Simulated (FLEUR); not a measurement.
# How the functional moves the magnetism of MnS (Rambergite), part 2 of 2

How far do the magnetic results of MnS (Rambergite) hang on the functional?

FLEUR MaX-R8.1; several functionals, all with U = 4 eV on Mn d; all-electron FLAPW, Dirac cores, scalar-relativistic bands.

So far, largest spin moment in the muffin-tin sphere (μB): step 2 (rung 1 (LDA (VWN)), start ferro ++, LDA LAPW, FLEUR) 4.70; step 4 (PBE LAPW) 4.73; step 5 (PBE LAPW, antiferromagnetic, start moments [4.5, -4.5, 0.0 …) 4.66; step 6 (PBEsol LAPW) 4.72; step 7 (PBEsol LAPW, antiferromagnetic, start moments [4.5, -4.5, 0.0 …) 4.65.

The database entry behind the starting cell differs from later determinations by our own check (about 0.3 % short against later determinations), so it need not match the best structure at ambient conditions.

### Step 8. Set 4 (revPBE), start ferro ++

File inp.xml:

```
<?xml version="1.0" encoding="UTF-8" standalone="no"?>
<fleurInput fleurInputVersion="0.39">
   <comment>
      MnS
   </comment>
   <calculationSetup>
      <cutoffs Kmax="4.29" Gmax="12.9" GmaxXC="12.9" numbands="0"/>
      <scfLoop itmax="130" minDistance="0.0001" maxIterBroyd="15" imix="Anderson" alpha="0.05" precondParam="0.0" spinf="2.0" sdNocoIR="T"/>
      <coreElectrons ctail="T" frcor="F" kcrel="0" coretail_lmax="0"/>
      <xcFunctional name="rpbe" relativisticCorrections="F"/>
      <magnetism jspins="2"/>
      <soc l_soc="F" theta="0.0" phi="0.0" spav="F"/>
      <expertModes spex="0" secvar="F"/>
      <geometryOptimization l_f="F" forcealpha="1.0" forcemix="BFGS" epsdisp="0.00001" epsforce="0.00001"/>
      <ldaU l_linMix="F" mixParam="0.05" spinf="1.0"/>
   </calculationSetup>
   <cell>
      <bzIntegration valenceElectrons="42.0" mode="hist" fermiSmearingEnergy="0.00293995">
         <kPointListSelection listName="default-1"/>
         <xi:include xmlns:xi="http://www.w3.org/2001/XInclude" href="kpts.xml"> </xi:include>
      </bzIntegration>
      <xi:include xmlns:xi="http://www.w3.org/2001/XInclude" href="sym.xml"> </xi:include>
      <bulkLattice scale="1.0">
         <bravaisMatrix>
            <row-1>    7.5135510713529081     0.0000000000188973     0.0000000000000000</row-1>
            <row-2>   -3.7567755356859025     6.5069261004216132     0.0000000000000000</row-2>
            <row-3>    0.0000000000000000     0.0000000000000000    12.1547184334272007</row-3>
         </bravaisMatrix>
      </bulkLattice>
   </cell>
   <atomSpecies>
      <species name="Manganese 4.500" element="Mn" atomicNumber="25">
         <mtSphere radius="2.69" gridPoints="889" logIncrement="0.014"/>
         <atomicCutoffs lmax="12" lnonsphr="8"/>
         <electronConfig flipSpins="F">
            <coreConfig>(1s1/2) (2s1/2) (2p1/2) (2p3/2)</coreConfig>
            <valenceConfig>(3s1/2) (3p1/2) (3p3/2) (4s1/2) (3d3/2) (3d5/2)</valenceConfig>
            <stateOccupation state="(3d3/2)" spinUp="1.75" spinDown="0.25"/>
            <stateOccupation state="(3d5/2)" spinUp="3.0" spinDown="0.0"/>
         </electronConfig>
         <energyParameters s="4" p="4" d="3" f="4"/>
         <ldaU l="2" U="4.0" J="0.0" l_amf="F"/>
         <lo type="SCLO" l="0" n="3" eDeriv="0"/>
         <lo type="SCLO" l="1" n="3" eDeriv="0"/>
      </species>
      <species name="Sulfur (S)" element="S" atomicNumber="16">
         <mtSphere radius="1.75" gridPoints="579" logIncrement="0.02"/>
         <atomicCutoffs lmax="12" lnonsphr="8"/>
         <electronConfig flipSpins="F">
            <coreConfig>(1s1/2) (2s1/2) (2p1/2) (2p3/2)</coreConfig>
            <valenceConfig>(3s1/2) (3p1/2) (3p3/2)</valenceConfig>
            <stateOccupation state="(3p1/2)" spinUp="0.666667" spinDown="0.666667"/>
            <stateOccupation state="(3p3/2)" spinUp="1.333333" spinDown="1.333333"/>
         </electronConfig>
         <energyParameters s="3" p="3" d="3" f="4"/>
      </species>
   </atomSpecies>
   <atomGroups>
      <atomGroup species="Manganese 4.500">
         <relPos label="                   1">1.000/3.000 -1.000/3.000 .0000000000</relPos>
         <relPos label="                   2">-1.000/3.000 1.000/3.000 1.000/2.000</relPos>
         <force calculate="T" relaxXYZ="TTT"/>
      </atomGroup>
      <atomGroup species="Sulfur (S)">
         <relPos label="                   3">1.000/3.000 -1.000/3.000 .3850000000</relPos>
         <relPos label="                   4">-1.000/3.000 1.000/3.000 -.1150000000</relPos>
         <force calculate="T" relaxXYZ="TTT"/>
      </atomGroup>
   </atomGroups>
   <output dos="F" band="F" slice="F">
      <bandDOS minEnergy="-.5*Htr" maxEnergy="0.5*Htr" sigma="0.015" storeEVData="T"/>
      <plotting iplot="0" polar="F">
         <plot TwoD="T" vec1="  1.0  0.0  0.0" vec2="  0.0  1.0  0.0" vec3="  0.0  0.0  1.0" zero="  0.0  0.0  0.0" file="plot"/>
      </plotting>
      <moessbauerParams electricFieldGradient="F" isomerShift="F" coreHyperfine="F" valenceHyperfine="F"/>
   </output>
</fleurInput>
```

File crystal.txt:

```
MnS
&input film=F cartesian=F /
3.97599999997  0.00000000001  0.00000000000
-1.98799999999  3.44331700542  0.00000000000
0.00000000000  0.00000000000  6.43200000000
1.8897261246
1.0 1.0 1.0

4
25 0.33333333333  0.66666666667  0.00000000000 : 4.500
25 0.66666666667  0.33333333333  0.50000000000 : 4.500
16 0.33333333333  0.66666666667  0.38500000000
16 0.66666666667  0.33333333333  0.88500000000

&kpt div1=6 div2=6 div3=6 gamma=T /
```

Command:

```
$ OMP_NUM_THREADS=1 inpgen -f crystal.txt > inpgen.log  # inp.xml is then edited as shown
$ OMP_NUM_THREADS=1 mpirun -n 2 fleur_MPI > fleur.log
```

The job ended after 4.9 min (2 MPI ranks of Arm Neoverse V2, shared host; peak memory 0.25 GiB; 9.7 min of CPU time).

Numbers from this step:

```yaml
free_energy: -84794.7942 eV
program_s_band_gap_on_this_mesh_in_a_metal_only_a_level_spacing: 1.612 eV
magnetization: 10 μB
final_state: ferromagnetic
largest_moment: 4.739 μB
```

The largest moment moves by +0.02 μB from set 3, at 1.0 times its CPU time.

### Step 9. Set 4 (revPBE), start antiferro +-

Changes to inp.xml since step 8:

```diff
@@ -45,2 +45,16 @@
       </species>
+      <species name="Manganese -4.500" element="Mn" atomicNumber="25">
+         <mtSphere radius="2.69" gridPoints="889" logIncrement="0.014"/>
+         <atomicCutoffs lmax="12" lnonsphr="8"/>
+         <electronConfig flipSpins="F">
+            <coreConfig>(1s1/2) (2s1/2) (2p1/2) (2p3/2)</coreConfig>
+            <valenceConfig>(3s1/2) (3p1/2) (3p3/2) (4s1/2) (3d3/2) (3d5/2)</valenceConfig>
+            <stateOccupation state="(3d3/2)" spinUp="0.25" spinDown="1.75"/>
+            <stateOccupation state="(3d5/2)" spinUp="0.0" spinDown="3.0"/>
+         </electronConfig>
+         <energyParameters s="4" p="4" d="3" f="4"/>
+         <ldaU l="2" U="4.0" J="0.0" l_amf="F"/>
+         <lo type="SCLO" l="0" n="3" eDeriv="0"/>
+         <lo type="SCLO" l="1" n="3" eDeriv="0"/>
+      </species>
       <species name="Sulfur (S)" element="S" atomicNumber="16">
@@ -60,2 +74,5 @@
          <relPos label="                   1">1.000/3.000 -1.000/3.000 .0000000000</relPos>
+         <force calculate="T" relaxXYZ="TTT"/>
+      </atomGroup>
+      <atomGroup species="Manganese -4.500">
          <relPos label="                   2">-1.000/3.000 1.000/3.000 1.000/2.000</relPos>
@@ -65,2 +82,5 @@
          <relPos label="                   3">1.000/3.000 -1.000/3.000 .3850000000</relPos>
+         <force calculate="T" relaxXYZ="TTT"/>
+      </atomGroup>
+      <atomGroup species="Sulfur (S)">
          <relPos label="                   4">-1.000/3.000 1.000/3.000 -.1150000000</relPos>
```

Changes to crystal.txt since step 8:

```diff
@@ -10,3 +10,3 @@
 25 0.33333333333  0.66666666667  0.00000000000 : 4.500
-25 0.66666666667  0.33333333333  0.50000000000 : 4.500
+25 0.66666666667  0.33333333333  0.50000000000 : -4.500
 16 0.33333333333  0.66666666667  0.38500000000
```

The job ended after 6.6 min (2 MPI ranks; peak memory 0.34 GiB; 13 min of CPU time).

This step gave:

| Quantity | Value |
| --- | --- |
| free energy | -84794.8925 eV |
| program's band gap on this mesh (in a metal only a level spacing) | 2.467 eV |
| magnetization | 0 μB |
| final state | antiferromagnetic |
| largest moment | 4.670 μB |

This start lies -49.2 meV a seeded atom from the first, a change of +0.3 meV since set 3; its largest moment is 4.67 μB.

### Step 10. Set 5 (Wu-Cohen GGA), start ferro ++

Changes to inp.xml since step 9:

```diff
@@ -9,3 +9,3 @@
       <coreElectrons ctail="T" frcor="F" kcrel="0" coretail_lmax="0"/>
-      <xcFunctional name="rpbe" relativisticCorrections="F"/>
+      <xcFunctional name="wc" relativisticCorrections="F"/>
       <magnetism jspins="2"/>
@@ -45,16 +45,2 @@
       </species>
-      <species name="Manganese -4.500" element="Mn" atomicNumber="25">
-         <mtSphere radius="2.69" gridPoints="889" logIncrement="0.014"/>
-         <atomicCutoffs lmax="12" lnonsphr="8"/>
-         <electronConfig flipSpins="F">
-            <coreConfig>(1s1/2) (2s1/2) (2p1/2) (2p3/2)</coreConfig>
-            <valenceConfig>(3s1/2) (3p1/2) (3p3/2) (4s1/2) (3d3/2) (3d5/2)</valenceConfig>
-            <stateOccupation state="(3d3/2)" spinUp="0.25" spinDown="1.75"/>
-            <stateOccupation state="(3d5/2)" spinUp="0.0" spinDown="3.0"/>
-         </electronConfig>
-         <energyParameters s="4" p="4" d="3" f="4"/>
-         <ldaU l="2" U="4.0" J="0.0" l_amf="F"/>
-         <lo type="SCLO" l="0" n="3" eDeriv="0"/>
-         <lo type="SCLO" l="1" n="3" eDeriv="0"/>
-      </species>
       <species name="Sulfur (S)" element="S" atomicNumber="16">
@@ -74,5 +60,2 @@
          <relPos label="                   1">1.000/3.000 -1.000/3.000 .0000000000</relPos>
-         <force calculate="T" relaxXYZ="TTT"/>
-      </atomGroup>
-      <atomGroup species="Manganese -4.500">
          <relPos label="                   2">-1.000/3.000 1.000/3.000 1.000/2.000</relPos>
@@ -82,5 +65,2 @@
          <relPos label="                   3">1.000/3.000 -1.000/3.000 .3850000000</relPos>
-         <force calculate="T" relaxXYZ="TTT"/>
-      </atomGroup>
-      <atomGroup species="Sulfur (S)">
          <relPos label="                   4">-1.000/3.000 1.000/3.000 -.1150000000</relPos>
```

Changes to crystal.txt since step 9:

```diff
@@ -10,3 +10,3 @@
 25 0.33333333333  0.66666666667  0.00000000000 : 4.500
-25 0.66666666667  0.33333333333  0.50000000000 : -4.500
+25 0.66666666667  0.33333333333  0.50000000000 : 4.500
 16 0.33333333333  0.66666666667  0.38500000000
```

The job ended after 4.3 min (2 MPI ranks; peak memory 0.25 GiB).

The run was cut off at its time limit.

After 16 cycles the density distance stands at 1.1e-4 me/bohr³, still falling.

### Step 11. Set 5 (Wu-Cohen GGA), start antiferro +-

Changes to inp.xml since step 10:

```diff
@@ -45,2 +45,16 @@
       </species>
+      <species name="Manganese -4.500" element="Mn" atomicNumber="25">
+         <mtSphere radius="2.69" gridPoints="889" logIncrement="0.014"/>
+         <atomicCutoffs lmax="12" lnonsphr="8"/>
+         <electronConfig flipSpins="F">
+            <coreConfig>(1s1/2) (2s1/2) (2p1/2) (2p3/2)</coreConfig>
+            <valenceConfig>(3s1/2) (3p1/2) (3p3/2) (4s1/2) (3d3/2) (3d5/2)</valenceConfig>
+            <stateOccupation state="(3d3/2)" spinUp="0.25" spinDown="1.75"/>
+            <stateOccupation state="(3d5/2)" spinUp="0.0" spinDown="3.0"/>
+         </electronConfig>
+         <energyParameters s="4" p="4" d="3" f="4"/>
+         <ldaU l="2" U="4.0" J="0.0" l_amf="F"/>
+         <lo type="SCLO" l="0" n="3" eDeriv="0"/>
+         <lo type="SCLO" l="1" n="3" eDeriv="0"/>
+      </species>
       <species name="Sulfur (S)" element="S" atomicNumber="16">
@@ -60,2 +74,5 @@
          <relPos label="                   1">1.000/3.000 -1.000/3.000 .0000000000</relPos>
+         <force calculate="T" relaxXYZ="TTT"/>
+      </atomGroup>
+      <atomGroup species="Manganese -4.500">
          <relPos label="                   2">-1.000/3.000 1.000/3.000 1.000/2.000</relPos>
@@ -65,2 +82,5 @@
          <relPos label="                   3">1.000/3.000 -1.000/3.000 .3850000000</relPos>
+         <force calculate="T" relaxXYZ="TTT"/>
+      </atomGroup>
+      <atomGroup species="Sulfur (S)">
          <relPos label="                   4">-1.000/3.000 1.000/3.000 -.1150000000</relPos>
```

Changes to crystal.txt since step 10:

```diff
@@ -10,3 +10,3 @@
 25 0.33333333333  0.66666666667  0.00000000000 : 4.500
-25 0.66666666667  0.33333333333  0.50000000000 : 4.500
+25 0.66666666667  0.33333333333  0.50000000000 : -4.500
 16 0.33333333333  0.66666666667  0.38500000000
```

Wall time 5.8 min (2 MPI ranks); peak memory 0.34 GiB.

The run was cut off at its time limit.

After 16 cycles the density distance stands at 2.6e-4 me/bohr³, still falling.

### Step 12. Set 6 (PW91), start ferro ++

Changes to inp.xml since step 11:

```diff
@@ -9,3 +9,3 @@
       <coreElectrons ctail="T" frcor="F" kcrel="0" coretail_lmax="0"/>
-      <xcFunctional name="wc" relativisticCorrections="F"/>
+      <xcFunctional name="pw91" relativisticCorrections="F"/>
       <magnetism jspins="2"/>
@@ -45,16 +45,2 @@
       </species>
-      <species name="Manganese -4.500" element="Mn" atomicNumber="25">
-         <mtSphere radius="2.69" gridPoints="889" logIncrement="0.014"/>
-         <atomicCutoffs lmax="12" lnonsphr="8"/>
-         <electronConfig flipSpins="F">
-            <coreConfig>(1s1/2) (2s1/2) (2p1/2) (2p3/2)</coreConfig>
-            <valenceConfig>(3s1/2) (3p1/2) (3p3/2) (4s1/2) (3d3/2) (3d5/2)</valenceConfig>
-            <stateOccupation state="(3d3/2)" spinUp="0.25" spinDown="1.75"/>
-            <stateOccupation state="(3d5/2)" spinUp="0.0" spinDown="3.0"/>
-         </electronConfig>
-         <energyParameters s="4" p="4" d="3" f="4"/>
-         <ldaU l="2" U="4.0" J="0.0" l_amf="F"/>
-         <lo type="SCLO" l="0" n="3" eDeriv="0"/>
-         <lo type="SCLO" l="1" n="3" eDeriv="0"/>
-      </species>
       <species name="Sulfur (S)" element="S" atomicNumber="16">
@@ -74,5 +60,2 @@
          <relPos label="                   1">1.000/3.000 -1.000/3.000 .0000000000</relPos>
-         <force calculate="T" relaxXYZ="TTT"/>
-      </atomGroup>
-      <atomGroup species="Manganese -4.500">
          <relPos label="                   2">-1.000/3.000 1.000/3.000 1.000/2.000</relPos>
@@ -82,5 +65,2 @@
          <relPos label="                   3">1.000/3.000 -1.000/3.000 .3850000000</relPos>
-         <force calculate="T" relaxXYZ="TTT"/>
-      </atomGroup>
-      <atomGroup species="Sulfur (S)">
          <relPos label="                   4">-1.000/3.000 1.000/3.000 -.1150000000</relPos>
```

Changes to crystal.txt since step 11:

```diff
@@ -10,3 +10,3 @@
 25 0.33333333333  0.66666666667  0.00000000000 : 4.500
-25 0.66666666667  0.33333333333  0.50000000000 : -4.500
+25 0.66666666667  0.33333333333  0.50000000000 : 4.500
 16 0.33333333333  0.66666666667  0.38500000000
```

Elapsed: 96 s, on 2 MPI ranks; peak memory 0.22 GiB.

The run was cut off at its time limit.

### Step 13. Set 6 (PW91), start antiferro +-

Changes to inp.xml since step 12:

```diff
@@ -45,2 +45,16 @@
       </species>
+      <species name="Manganese -4.500" element="Mn" atomicNumber="25">
+         <mtSphere radius="2.69" gridPoints="889" logIncrement="0.014"/>
+         <atomicCutoffs lmax="12" lnonsphr="8"/>
+         <electronConfig flipSpins="F">
+            <coreConfig>(1s1/2) (2s1/2) (2p1/2) (2p3/2)</coreConfig>
+            <valenceConfig>(3s1/2) (3p1/2) (3p3/2) (4s1/2) (3d3/2) (3d5/2)</valenceConfig>
+            <stateOccupation state="(3d3/2)" spinUp="0.25" spinDown="1.75"/>
+            <stateOccupation state="(3d5/2)" spinUp="0.0" spinDown="3.0"/>
+         </electronConfig>
+         <energyParameters s="4" p="4" d="3" f="4"/>
+         <ldaU l="2" U="4.0" J="0.0" l_amf="F"/>
+         <lo type="SCLO" l="0" n="3" eDeriv="0"/>
+         <lo type="SCLO" l="1" n="3" eDeriv="0"/>
+      </species>
       <species name="Sulfur (S)" element="S" atomicNumber="16">
@@ -60,2 +74,5 @@
          <relPos label="                   1">1.000/3.000 -1.000/3.000 .0000000000</relPos>
+         <force calculate="T" relaxXYZ="TTT"/>
+      </atomGroup>
+      <atomGroup species="Manganese -4.500">
          <relPos label="                   2">-1.000/3.000 1.000/3.000 1.000/2.000</relPos>
@@ -65,2 +82,5 @@
          <relPos label="                   3">1.000/3.000 -1.000/3.000 .3850000000</relPos>
+         <force calculate="T" relaxXYZ="TTT"/>
+      </atomGroup>
+      <atomGroup species="Sulfur (S)">
          <relPos label="                   4">-1.000/3.000 1.000/3.000 -.1150000000</relPos>
```

Changes to crystal.txt since step 12:

```diff
@@ -10,3 +10,3 @@
 25 0.33333333333  0.66666666667  0.00000000000 : 4.500
-25 0.66666666667  0.33333333333  0.50000000000 : 4.500
+25 0.66666666667  0.33333333333  0.50000000000 : -4.500
 16 0.33333333333  0.66666666667  0.38500000000
```

Elapsed: 88 s, on 2 MPI ranks; peak memory 0.26 GiB.

The run was cut off at its time limit.

### Step 14. The sets together

List, by row:

| set | functional | state from the first start | state from the second start | second less first (meV a seeded atom) | moment, first (μB) | moment, second (μB) | CPU time (s), all starts |
| --- | --- | --- | --- | --- | --- | --- | --- |
| 1 | LDA (VWN) | ferromagnetic | antiferromagnetic | -53.03 | 4.699 | 4.622 | 1135 |
| 2 | PBE | ferromagnetic | antiferromagnetic | -52.5 | 4.728 | 4.656 | 1310 |
| 3 | PBEsol | ferromagnetic | antiferromagnetic | -49.46 | 4.724 | 4.651 | 1355 |
| 4 | revPBE | ferromagnetic | antiferromagnetic | -49.16 | 4.739 | 4.67 | 1370 |

### Step 15. Summary of results

* range of the moment in the table, second start: 4.62 to 4.67 μB
* range of CPU time: 19 min to 23 min
* range of the energy difference: -53.0 to -49.2 meV a seeded atom

**Reading.** For the second start the functionals, all with the same U, give moments from 4.62 to 4.67 μB and energy differences from -53.0 to -49.2 meV a seeded atom, so the choice is one of physics, not of convergence; all use the same cell, so differences in their own lattice constants don't enter. The second start ends lower on every set. Sets 5 and 6 gave no pair of finished runs and are missing from the table. Differences are of free energies, so a wide smearing enters them.

[Logs and program files are shortened in this print: banners, set-up blocks, solver, clock and traceback lines can be left out without a mark of their own.]

[Logs are printed without paths, hosts, clocks, repeated set-up lines and the standing remarks that a program may print on its own settings, such as how far it seeks lower states.]

[Hosts, paths, dates, database ids (printed as entryN), source tags and the programs' standing remarks are cut or masked in the printed files.]

[Where a cell is said to come from a database of computed structures, the database is the Materials Project.]
